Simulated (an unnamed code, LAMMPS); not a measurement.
**How settings change the result for liquid mixture of hexane and H2O at 300 K (232 atoms)**

One fixed geometry of liquid mixture of hexane and H2O at 300 K (232 atoms) is solved on a ladder of settings. A setting counts as converged where the r.m.s. difference of forces stays under 1 % of the r.m.s. force.

Method: Kohn-Sham DFT, PBE+D4, PAW (set soft_2), plane waves, in the unnamed code.

This is a report of a sequence of runs, with most program output left out.

**1. The structure**

The cell holds 232 atoms: 66 C, 162 H and 4 O. Its edges and angles: a = 13.582 Å, b = 13.582 Å, c = 13.582 Å, α = 90.0°, β = 90.0°, γ = 90.0°. 11 hexane, 4 H2O placed at random, at 0.676 g/cm³; overlaps pushed apart, then 10 ps at 450 K with MMFF94 bonds, angles, torsions, charges and radii (Halgren, J. Comput. Chem. 17, 490 (1996)) in harmonic and 12-6 forms; SPC/E water (Berendsen, Grigera and Straatsma, J. Phys. Chem. 91, 6269 (1987)). Snapshot after 20 ps at 300 K and fixed volume.

Limits known from the start: The network of contacts between molecules at the start is that of the classical potential that made the cell, and needn't be the one that DFT or experiment would give. The density was typed from a rule of thumb and may lie off the real one at this temperature. Only the Γ point is sampled in the main run, in a cell whose shortest periodic width is 14 Å.

**2. The classical run that made the cell**

A classical potential supplies the starting structure, since it reaches far longer times than DFT.

This step: classical MD, MMFF94 bonds, angles, torsions, charges and radii (Halgren, J. Comput. Chem. 17, 490 (1996)) in harmonic and 12-6 forms; SPC/E water (Berendsen, Grigera and Straatsma, J. Phys. Chem. 91, 6269 (1987)) (LAMMPS 22 Jul 2025 - Update 4).

Contents of in.lmp:

```
# liquid mixture of hexane and H2O
units real
atom_style full
boundary p p p
bond_style harmonic
angle_style harmonic
dihedral_style opls
improper_style harmonic
special_bonds lj 0 0 0.5 coul 0 0 0.75
read_data data.lmp
neigh_modify delay 0 every 1 check yes one 4000
comm_modify cutoff 12.0
timestep 0.5
thermo_style custom step time temp pe press density
thermo_modify norm yes
# push overlapping molecules apart
pair_style soft 2.6
pair_coeff * * 0.0
variable a equal ramp(1,60)
fix ad all adapt 1 pair soft a * * v_a
velocity all create 450 264140 mom yes dist gaussian
fix lim all nve/limit 0.03
fix lan all langevin 450 450 50 264141 zero yes
thermo 1000
run 3000 post no
unfix ad
pair_style lj/cut/coul/long 9.0
pair_modify mix arithmetic tail yes
pair_coeff 1 1 0.0678 3.3680   # C
pair_coeff 2 2 0.0216 2.5400   # H
pair_coeff 3 3 0.1553 3.1660   # O
pair_coeff 4 4 0.0000 1.0000   # H
kspace_style pppm 1.0e-4
thermo 100
# [... 17 lines left out ...]
compute msd all msd com yes
thermo 5000
fix md all nvt temp 300 300 100
run 20000 post no
print "== T300: mean square displacement over the hold $(c_msd[4]:%.2f) A^2"
unfix md
uncompute msd
write_dump all custom T300.dump id type xs ys zs modify sort id
```

Launch:

```
lmp -in in.lmp -log none -nocite
```

The input also reads data.lmp (atoms, bonds and types; not printed here).

**3. Plane-wave single point**

The first run fixes the reference, at a cutoff of 420 eV.

Contents of input.yaml:

```yaml
crystal:
  lattice:
    - [13.5822, 0.0, 0.0]
    - [0.0, 13.5822, 0.0]
    - [0.0, 0.0, 13.5822]
  atoms:
    - { symbol: C, position: [0.71082, 0.33027, 0.26015] }
    - { symbol: C, position: [0.62825, 0.40085, 0.24038] }
    - { symbol: C, position: [0.52872, 0.35286, 0.27616] }
    - { symbol: C, position: [0.44382, 0.43055, 0.2714] }
    - { symbol: C, position: [0.35028, 0.36904, 0.26668] }
    - { symbol: C, position: [0.26785, 0.43425, 0.28432] }
    - { symbol: H, position: [0.78305, 0.37094, 0.26946] }
    - { symbol: H, position: [0.71534, 0.27569, 0.2015] }
    - { symbol: H, position: [0.69452, 0.28791, 0.32804] }
    - { symbol: H, position: [0.63776, 0.47111, 0.2771] }
    - { symbol: H, position: [0.62505, 0.42198, 0.16324] }
    - { symbol: H, position: [0.54692, 0.33557, 0.34898] }
    - { symbol: H, position: [0.51065, 0.28697, 0.23314] }
    - { symbol: H, position: [0.45072, 0.47966, 0.33518] }
    - { symbol: H, position: [0.45306, 0.46864, 0.2003] }
    - { symbol: H, position: [0.35384, 0.30515, 0.31702] }
    - { symbol: H, position: [0.3462, 0.3353, 0.19566] }
    - { symbol: H, position: [0.26915, 0.49003, 0.23296] }
    - { symbol: H, position: [0.27742, 0.46469, 0.35365] }
    - { symbol: H, position: [0.20192, 0.39595, 0.28043] }
    - { symbol: C, position: [0.17066, 0.54537, 0.70843] }
    - { symbol: C, position: [0.06957, 0.58219, 0.731] }
    - { symbol: C, position: [0.04539, 0.57583, 0.83775] }
    - { symbol: C, position: [0.94481, 0.6263, 0.86413] }
    - { symbol: C, position: [0.93328, 0.63212, 0.9758] }
    - { symbol: C, position: [0.90165, 0.5324, 0.01339] }
    - { symbol: H, position: [0.18351, 0.54302, 0.62811] }
    - { symbol: H, position: [0.17605, 0.46437, 0.7334] }
    - { symbol: H, position: [0.22899, 0.58902, 0.7499] }
    - { symbol: H, position: [0.06033, 0.66166, 0.70651] }
    - { symbol: H, position: [0.01542, 0.54707, 0.68958] }
    - { symbol: H, position: [0.10553, 0.60351, 0.88418] }
    [... 194 atom lines left out ...]
    - { symbol: O, position: [0.89225, 0.1609, 0.85951] }
    - { symbol: H, position: [0.85179, 0.21045, 0.89596] }
    - { symbol: H, position: [0.94249, 0.13204, 0.90494] }
    - { symbol: O, position: [0.59588, 0.14925, 0.82938] }
    - { symbol: H, position: [0.5825, 0.09758, 0.88009] }
    - { symbol: H, position: [0.65706, 0.13194, 0.79226] }
kpoints:
  mp_grid: { grid: [1, 1, 1] }
hamiltonian:
  xc: pbe
  dispersion: d4
scf:
  occupations: { method: fixed }
output:
  forces: true
  stress: true
  populations: true
  dos:
    method: { smearing: { sigma: 0.1 } }
    de: 0.1
    projected: { site_lists: { C: [C], H: [H], O: [O] } }
  eigenvalues: true
  write_density: true
  write_potential: true
  volumetric_format: npy
```

Launch:

```
dft run input.yaml --threads 8 --pin off --max-ram 15872MiB --backend cpu --events-out ev --progress --plain --runs-dir out
```

Wall time 18 s (8 threads of Intel Xeon Platinum 8488C (Sapphire Rapids), shared host); peak memory 3.5 GiB.

The program notes that the exchange-correlation potential is rough where the density is thin.

Read from the output:

| Item | Value |
| --- | --- |
| free energy | -21445.8207 eV |
| free energy per atom | -92.4389 eV/atom |
| SCF cycles | 9 |
| pressure | 2.049 GPa |
| r.m.s. force component | 0.8918 eV/Å |
| longest force | 4.032 eV/Å |
| Fermi energy | -2.975 eV |
| gap (highest filled to lowest empty level) | 5.197 eV |
| spilling of the projection | 0.01282 |

The r.m.s. force component of 0.89 eV/Å and the pressure of 2.0 GPa set the scale for the differences below.

**4. Charge +1 (smearing 0.025 eV, spin polarised)**

One electron is taken out with the atoms held, which probes the frontier levels; spin is allowed. Besides, the occupations change to fermi-dirac smearing of 0.025 eV.

input.yaml, the sections that differ from step 3:

```yaml
total_charge: 1
scf:
  occupations: { method: fermi_dirac, width: 0.025 }
  lower_state_search: "off"
magnetization:
  spin_polarized: true
# crystal, kpoints, hamiltonian, output: as in step 3
```

Run time: 95 s. Hardware: 8 threads; peak memory 6 GiB; 12 min of CPU time.

The program notes that spin was on with no starting moments.

Keys that differ from the reference: magnetization.spin_polarized = true, scf.lower_state_search = "off", scf.occupations.method = "fermi_dirac", scf.occupations.width = 0.025 and total_charge = 1.

Forces differ from the reference by 83 meV/Å r.m.s., 9.4 % of their size. It took 5.2 times the reference's time (shared host, so rough). The charged cell sits on a uniform background, and 10 levels, counted over both spins, are partly filled, with a moment of 0.59 μB; smearing, self-interaction or a start without moments can each leave the charge so.

The run gave:

- free energy: -21442.6092 eV
- free energy per atom: -92.4250 eV/atom
- SCF cycles: 60
- pressure: 2.166 GPa
- r.m.s. force component: 0.8709 eV/Å
- longest force: 4.084 eV/Å
- Fermi energy: -3.222 eV
- levels partly filled by over 2 per cent: 10
- total moment: 0.5912 μB
- absolute moment: 0.635 μB
- spilling of the projection: 0.01298

Length of the force by element:

| element | coordination | atoms | mean length of the force (eV/Å) | spread | least | most |
| --- | --- | --- | --- | --- | --- | --- |
| C | all | 66 | 1.88 | 0.717 | 0.523 | 3.57 |
| H | all | 162 | 1.06 | 0.684 | 0.0657 | 4.08 |
| O | all | 4 | 0.942 | 0.167 | 0.694 | 1.14 |

Löwdin charges by element (they lack the spilled electrons, 0.025 e an atom on average):

| element | coordination | atoms | mean charge (e) | spread | least | most |
| --- | --- | --- | --- | --- | --- | --- |
| C | all | 66 | -0.322 | 0.0961 | -0.497 | -0.224 |
| H | all | 162 | 0.190 | 0.0507 | 0.133 | 0.414 |
| O | all | 4 | -0.682 | 0.0116 | -0.697 | -0.665 |

States in the cell by windows of 1 eV, zero at the Fermi level; the larger projections on atomic orbitals stand beside the total:

| from (eV) | to (eV) | total up | total down | C p | H s | C s | O p |
| --- | --- | --- | --- | --- | --- | --- | --- |
| -18 | -17 | 1.8 | 1.9 | 0.0 | 0.8 | 0.0 | 0.1 |
| -17 | -14 | 0.0 | 0.0 | 0.0 | 0.0 | 0.0 | 0.0 |
| -14 | -13 | 10.2 | 10.2 | 1.5 | 5.0 | 13.6 | 0.0 |
| -13 | -12 | 9.9 | 9.9 | 2.4 | 4.9 | 12.2 | 0.0 |
| -12 | -11 | 2.0 | 2.0 | 0.5 | 1.0 | 2.4 | 0.0 |
| -11 | -10 | 11.0 | 11.0 | 3.8 | 6.0 | 11.9 | 0.0 |
| -10 | -9 | 1.9 | 1.8 | 0.9 | 1.1 | 1.7 | 0.0 |
| -9 | -8 | 9.3 | 9.4 | 4.1 | 5.7 | 8.6 | 0.0 |
| -8 | -7 | 16.5 | 16.5 | 10.2 | 11.3 | 10.8 | 0.0 |
| -7 | -6 | 8.1 | 8.1 | 3.7 | 5.3 | 3.0 | 3.8 |
| -6 | -5 | 6.0 | 6.0 | 6.7 | 3.3 | 0.1 | 1.7 |
| -5 | -4 | 19.1 | 19.0 | 27.0 | 9.8 | 0.3 | 0.0 |
| -4 | -3 | 26.1 | 26.2 | 36.3 | 13.0 | 0.4 | 1.5 |
| -3 | -2 | 25.7 | 25.7 | 33.0 | 13.6 | 0.6 | 3.3 |
| -2 | -1 | 36.3 | 36.2 | 44.2 | 25.3 | 0.4 | 1.9 |
| -1 | 0 | 38.5 | 37.9 | 44.2 | 23.8 | 0.4 | 7.6 |
| 0 | 1 | 0.5 | 1.3 | 1.2 | 0.3 | 0.0 | 0.2 |
| 1 | 5 | 0.0 | 0.0 | 0.0 | 0.0 | 0.0 | 0.0 |

Between -19 and -18 eV lie 4 more states.

The levels nearest the highest filled one (over half full), pooled over k-points and spins:

| level less the highest filled one (eV) | occupation |
| --- | --- |
| -0.039 | 0.934 |
| -0.03 | 0.908 |
| -0.0298 | 0.907 |
| -0.0188 | 0.863 |
| -0.0111 | 0.823 |
| 0 | 0.748 |
| 5.48 | 0 |
| 5.48 | 0 |
| 6.03 | 0 |
| 6.03 | 0 |
| 6.07 | 0 |
| 6.07 | 0 |

Spin density in the ac plane at fractional y = 0.137, with atoms of H and C and O within 0.2 Å of it.

Ten even steps from '0' (-0.04 × 1e-2 e/Å³) to '9' (2.22 × 1e-2 e/Å³), each cell a mean:
```
000000000000000000000000000000000000000
000000000000000000000000000000000000000
000000000000000000000000100000000000000
000000000000000000000013210000000000000
000000000000000000000024100000000000000
000000000000000000000000000000000000000
000000000000000000000000000001200000000
000000000000110000000000000001100000000
000000000000123100000000000000000000000
000000000000016410000000000000000000000
000000000000036510000000000000000000000
000000000000131000000000000000000000000
000000000001594000000000000000000000000
000000000000121000000000000000000000000
000000000000000000000000000000000000000
000000000000000000000000000000000000000
010000000000000000000000000000000000000
000000000000000000000000000000000000001
000000000000000000000000000000000000000
011000000000000000000000000000000000000
000000000000000000000000000010000000000
000000000000000000000000000120000000000
000000000000000000000000000000000000000
000000000000000000000000000000000000000
```
Columns run along a (13.6 Å), rows up along c (13.6 Å). Atoms in or near the plane, at fractional coordinates: H at (0.70, 0.29), H at (0.59, 0.22), H at (0.71, 0.10), C at (0.98, 0.23), H at (0.05, 0.18), H at (0.88, 0.40), C at (0.37, 0.60), H at (0.30, 0.64), H at (0.23, 0.33), H at (0.40, 0.12), H at (0.80, 0.77), H at (0.94, 0.90), O at (0.60, 0.83), H at (0.66, 0.79).

Valence density in the ac plane at fractional y = 0.137, with atoms of H and C and O within 0.2 Å of it. It is the smooth field of the valence electrons, not physical close to the nuclei.

Values in e/Å³, 13 rows by 16 columns, each cell a mean:
```
0.0 0.0 0.1 0.0 0.3 1.3 0.7 0.1 0.0 0.0 0.0 0.0 0.0 0.1 0.2 0.2
0.0 0.0 0.0 0.0 0.1 0.2 0.1 0.0 0.2 1.9 0.8 0.0 0.0 0.6 3.0 0.9
0.0 0.0 0.0 0.0 0.0 0.0 0.0 0.0 0.2 2.4 1.5 0.2 0.4 0.4 0.6 0.1
0.0 0.0 0.0 0.0 0.0 0.1 0.1 0.0 0.0 0.0 0.1 0.5 1.3 0.3 0.0 0.0
0.0 0.0 0.0 0.0 0.4 1.2 0.8 0.1 0.0 0.0 0.0 0.1 0.1 0.0 0.0 0.0
0.2 0.0 0.0 0.0 0.2 1.1 1.0 0.1 0.0 0.0 0.0 0.0 0.0 0.1 0.0 0.1
0.2 0.0 0.0 0.0 0.4 1.3 0.5 0.0 0.0 0.0 0.0 0.0 0.0 0.0 0.1 0.1
0.3 0.2 0.0 0.1 0.2 0.4 0.1 0.0 0.0 0.0 0.0 0.0 0.0 0.2 0.7 0.3
1.3 0.6 0.1 0.5 0.8 0.6 0.2 0.0 0.0 0.0 0.1 0.2 0.0 0.0 0.2 0.4
1.1 0.2 0.0 0.1 0.1 0.2 0.1 0.0 0.0 0.6 0.9 0.7 0.1 0.0 0.2 1.1
1.1 0.4 0.0 0.0 0.0 0.1 0.2 0.0 0.0 0.4 0.4 0.3 0.1 0.0 0.1 0.7
0.0 0.0 0.0 0.0 0.4 0.9 1.2 0.1 0.0 0.0 0.2 0.9 0.2 0.0 0.0 0.0
0.0 0.0 0.0 0.0 0.2 1.3 0.8 0.1 0.0 0.0 0.0 0.1 0.0 0.0 0.0 0.0
```
Columns run along a (13.6 Å), rows up along c (13.6 Å). Atoms in or near the plane, at fractional coordinates: H at (0.70, 0.29), H at (0.59, 0.22), H at (0.71, 0.10), C at (0.98, 0.23), H at (0.05, 0.18), H at (0.88, 0.40), C at (0.37, 0.60), H at (0.30, 0.64), H at (0.23, 0.33), H at (0.40, 0.12), H at (0.80, 0.77), H at (0.94, 0.90), O at (0.60, 0.83), H at (0.66, 0.79).

**5. Functional r2SCAN+D4 (500 eV)**

The meta-GGA r2SCAN uses the kinetic energy density as well as the density and its gradient. Besides, the parameters of the dispersion term change with the functional and the cutoff goes from 420 to 500 eV.

This step: Kohn-Sham DFT, r2SCAN+D4, PAW (set soft_2), plane waves (unnamed code).

input.yaml, the sections that differ from step 4:

```yaml
hamiltonian:
  xc: r2scan
  dispersion: d4
scf:
  occupations: { method: fixed }
output:
  forces: true
  stress: true
  populations: intrinsic
  dos:
    method: { smearing: { sigma: 0.1 } }
    de: 0.1
    projected: { site_lists: { C: [C], H: [H], O: [O] } }
  eigenvalues: true
# crystal, kpoints: as in step 4
# total_charge: removed
# magnetization: removed
```

Wall time 40 s (8 threads); peak memory 6.9 GiB.

Forces differ from the reference by 133 meV/Å r.m.s., 15 % of their size; the pressure by -1.2 GPa and the gap by +0.58 eV. It took 40 s and 10 cycles; the reference's time can't be set against it, since the two runs asked for unlike analyses.

**6. Functional LDA (no dispersion)**

LDA has no gradient correction and tends to overbind. Besides, the dispersion term is dropped.

This step: Kohn-Sham DFT, LDA, PAW (set soft_2), plane waves (unnamed code).

input.yaml, the sections that differ from step 5:

```yaml
hamiltonian:
  xc: lda
output:
  forces: true
  stress: true
  populations: true
  dos:
    method: { smearing: { sigma: 0.15 } }
    de: 0.1
    projected: { site_lists: { C: [C], H: [H], O: [O] } }
  eigenvalues: true
# crystal, kpoints, scf: as in step 5
```

It took 15 s on 8 threads; peak memory 3.2 GiB.

Keys that differ from the reference: hamiltonian.dispersion removed and hamiltonian.xc = "lda".

Forces differ from the reference by 198 meV/Å r.m.s., 22 % of their size; the pressure by -0.85 GPa and the gap by -0.22 eV.

**7. K-mesh 2×2×2**

Large cells are often run on few k-points; this run checks whether the reference had enough.

This step: Kohn-Sham DFT, PBE+D4, PAW (set soft_2), plane waves (unnamed code).

Edit input.yaml of step 6 so:

```diff
@@ -8,5 +8,6 @@
 kpoints:
-  mp_grid: { grid: [1, 1, 1] }
+  mp_grid: { grid: [2, 2, 2] }
 hamiltonian:
-  xc: lda
+  xc: pbe
+  dispersion: d4
 scf:
```

Run time: 2.4 min. Hardware: 8 threads; peak memory 12 GiB.

The program notes that it cut back its work space to fit the memory limit.

Forces differ from the reference by 0.42 meV/Å r.m.s., 0.047 % of their size, well within a tolerance of 1 %. It took 2.4 min and 9 cycles; the reference's time can't be set against it, since the two runs asked for unlike analyses.

**8. Cutoff 300 eV**

A lower cutoff means fewer plane waves; the question is what that does to the forces. It goes from 420 to 300 eV.

input.yaml, the sections that differ from step 7:

```yaml
kpoints:
  mp_grid: { grid: [1, 1, 1] }
output:
  forces: true
  stress: true
  populations: true
  dos:
    method: { smearing: { sigma: 0.1 } }
    de: 0.1
    projected: { site_lists: { C: [C], H: [H], O: [O] } }
  eigenvalues: true
basis:
  ecutwfc: "300 eV"
# crystal, hamiltonian, scf: as in step 7
```

It took 12 s on 8 threads; peak memory 2.3 GiB; 84 s of CPU time.

The program notes that the cutoff lies under the one recommended for these potentials.

Forces differ from the reference by 59 meV/Å r.m.s., 6.7 % of their size, far over a tolerance of 1 %; the energy by +68 meV/atom, the pressure by +0.47 GPa and the gap by -0.0057 eV. The setting is coarser than the default on purpose.

**9. Support functions low**

With localised support functions most steps grow linearly with size, though the diagonalisation grows faster unless the density matrix is cut; this run measures error and cost at this size.

This step: Kohn-Sham DFT, PBE+D4, PAW (set soft_2), localised support functions (low) (unnamed code).

Edit input.yaml of step 8 so:

```diff
@@ -14,2 +14,4 @@
   occupations: { method: fixed }
+  eigensolver: { kind: { support_functions: { accuracy: low } } }
+  max_iter: 150
 output:
@@ -23,3 +25 @@
   eigenvalues: true
-basis:
-  ecutwfc: "300 eV"
```

The job ended after 94 s (8 threads; peak memory 6.2 GiB).

The program notes that the band table was not solved further than the SCF left it and it switched symmetry off.

Keys that differ from the reference: support_functions.accuracy = "low" and scf.max_iter = 150.

Forces differ from the reference by 6.5 meV/Å r.m.s., 0.73 % of their size, within a tolerance of 1 %; the energy by -3.5 meV/atom and the pressure by -0.031 GPa. It took 94 s and 10 cycles; the reference's time can't be set against it, since the two runs asked for unlike analyses.

**10. Support functions high**

The cell is solved in localised support functions. Besides, the program derives a nominal cutoff of 631 eV for this run, against the reference's 420.

This step: Kohn-Sham DFT, PBE+D4, PAW (set soft_2), localised support functions (high) (unnamed code).

input.yaml, the sections that differ from step 9:

```yaml
scf:
  occupations: { method: fixed }
  eigensolver: { kind: { support_functions: { accuracy: high } } }
  max_iter: 150
output:
  forces: true
  stress: true
  populations: true
  dos:
    method: { smearing: { sigma: 0.08 } }
    de: 0.1
    projected: { site_lists: { C: [C], H: [H], O: [O] } }
  eigenvalues: true
# crystal, kpoints, hamiltonian: as in step 9
```

The job ended after 3.9 min (8 threads; peak memory 12 GiB; 30 min of CPU time).

Keys that differ from the reference: support_functions.accuracy = "high" and scf.max_iter = 150.

Forces differ from the reference by 6.5 meV/Å r.m.s., 0.73 % of their size, within a tolerance of 1 %; the energy by -3.5 meV/atom and the pressure by -0.035 GPa. It took 3.9 min and 17 cycles; the reference's time can't be set against it, since the two runs asked for unlike analyses.

**11. Cutoff 600 eV**

A higher cutoff tests whether the basis of the reference is converged. It goes from 420 to 600 eV.

This step: Kohn-Sham DFT, PBE+D4, PAW (set soft_2), plane waves (unnamed code).

input.yaml, the sections that differ from step 10:

```yaml
scf:
  occupations: { method: fixed }
output:
  forces: true
  stress: true
  populations: true
  dos:
    method: { smearing: { sigma: 0.15 } }
    de: 0.1
    projected: { site_lists: { C: [C], H: [H], O: [O] } }
  eigenvalues: true
basis:
  ecutwfc: "600 eV"
# crystal, kpoints, hamiltonian: as in step 10
```

Elapsed: 25 s, on 8 threads; peak memory 5.6 GiB; 3.2 min of CPU time.

Forces differ from the reference by 5.7 meV/Å r.m.s., 0.64 % of their size, within a tolerance of 1 %; the energy by -2.8 meV/atom and the pressure by -0.027 GPa.

(Part 1 of 2 ends here.)

[Logs are printed without paths, hosts, clocks, repeated set-up lines and the standing remarks that a program may print on its own settings, such as how far it seeks lower states.]

[Hosts, paths, dates, database ids (printed as entryN), source tags and the programs' standing remarks are cut or masked in the printed files.]

[The MMFF94 radii named for the starting cell were scaled by 0.96; in molecules described by MMFF94, hydrogen bound to N, O or S took a small fixed 12-6 site in their place.]
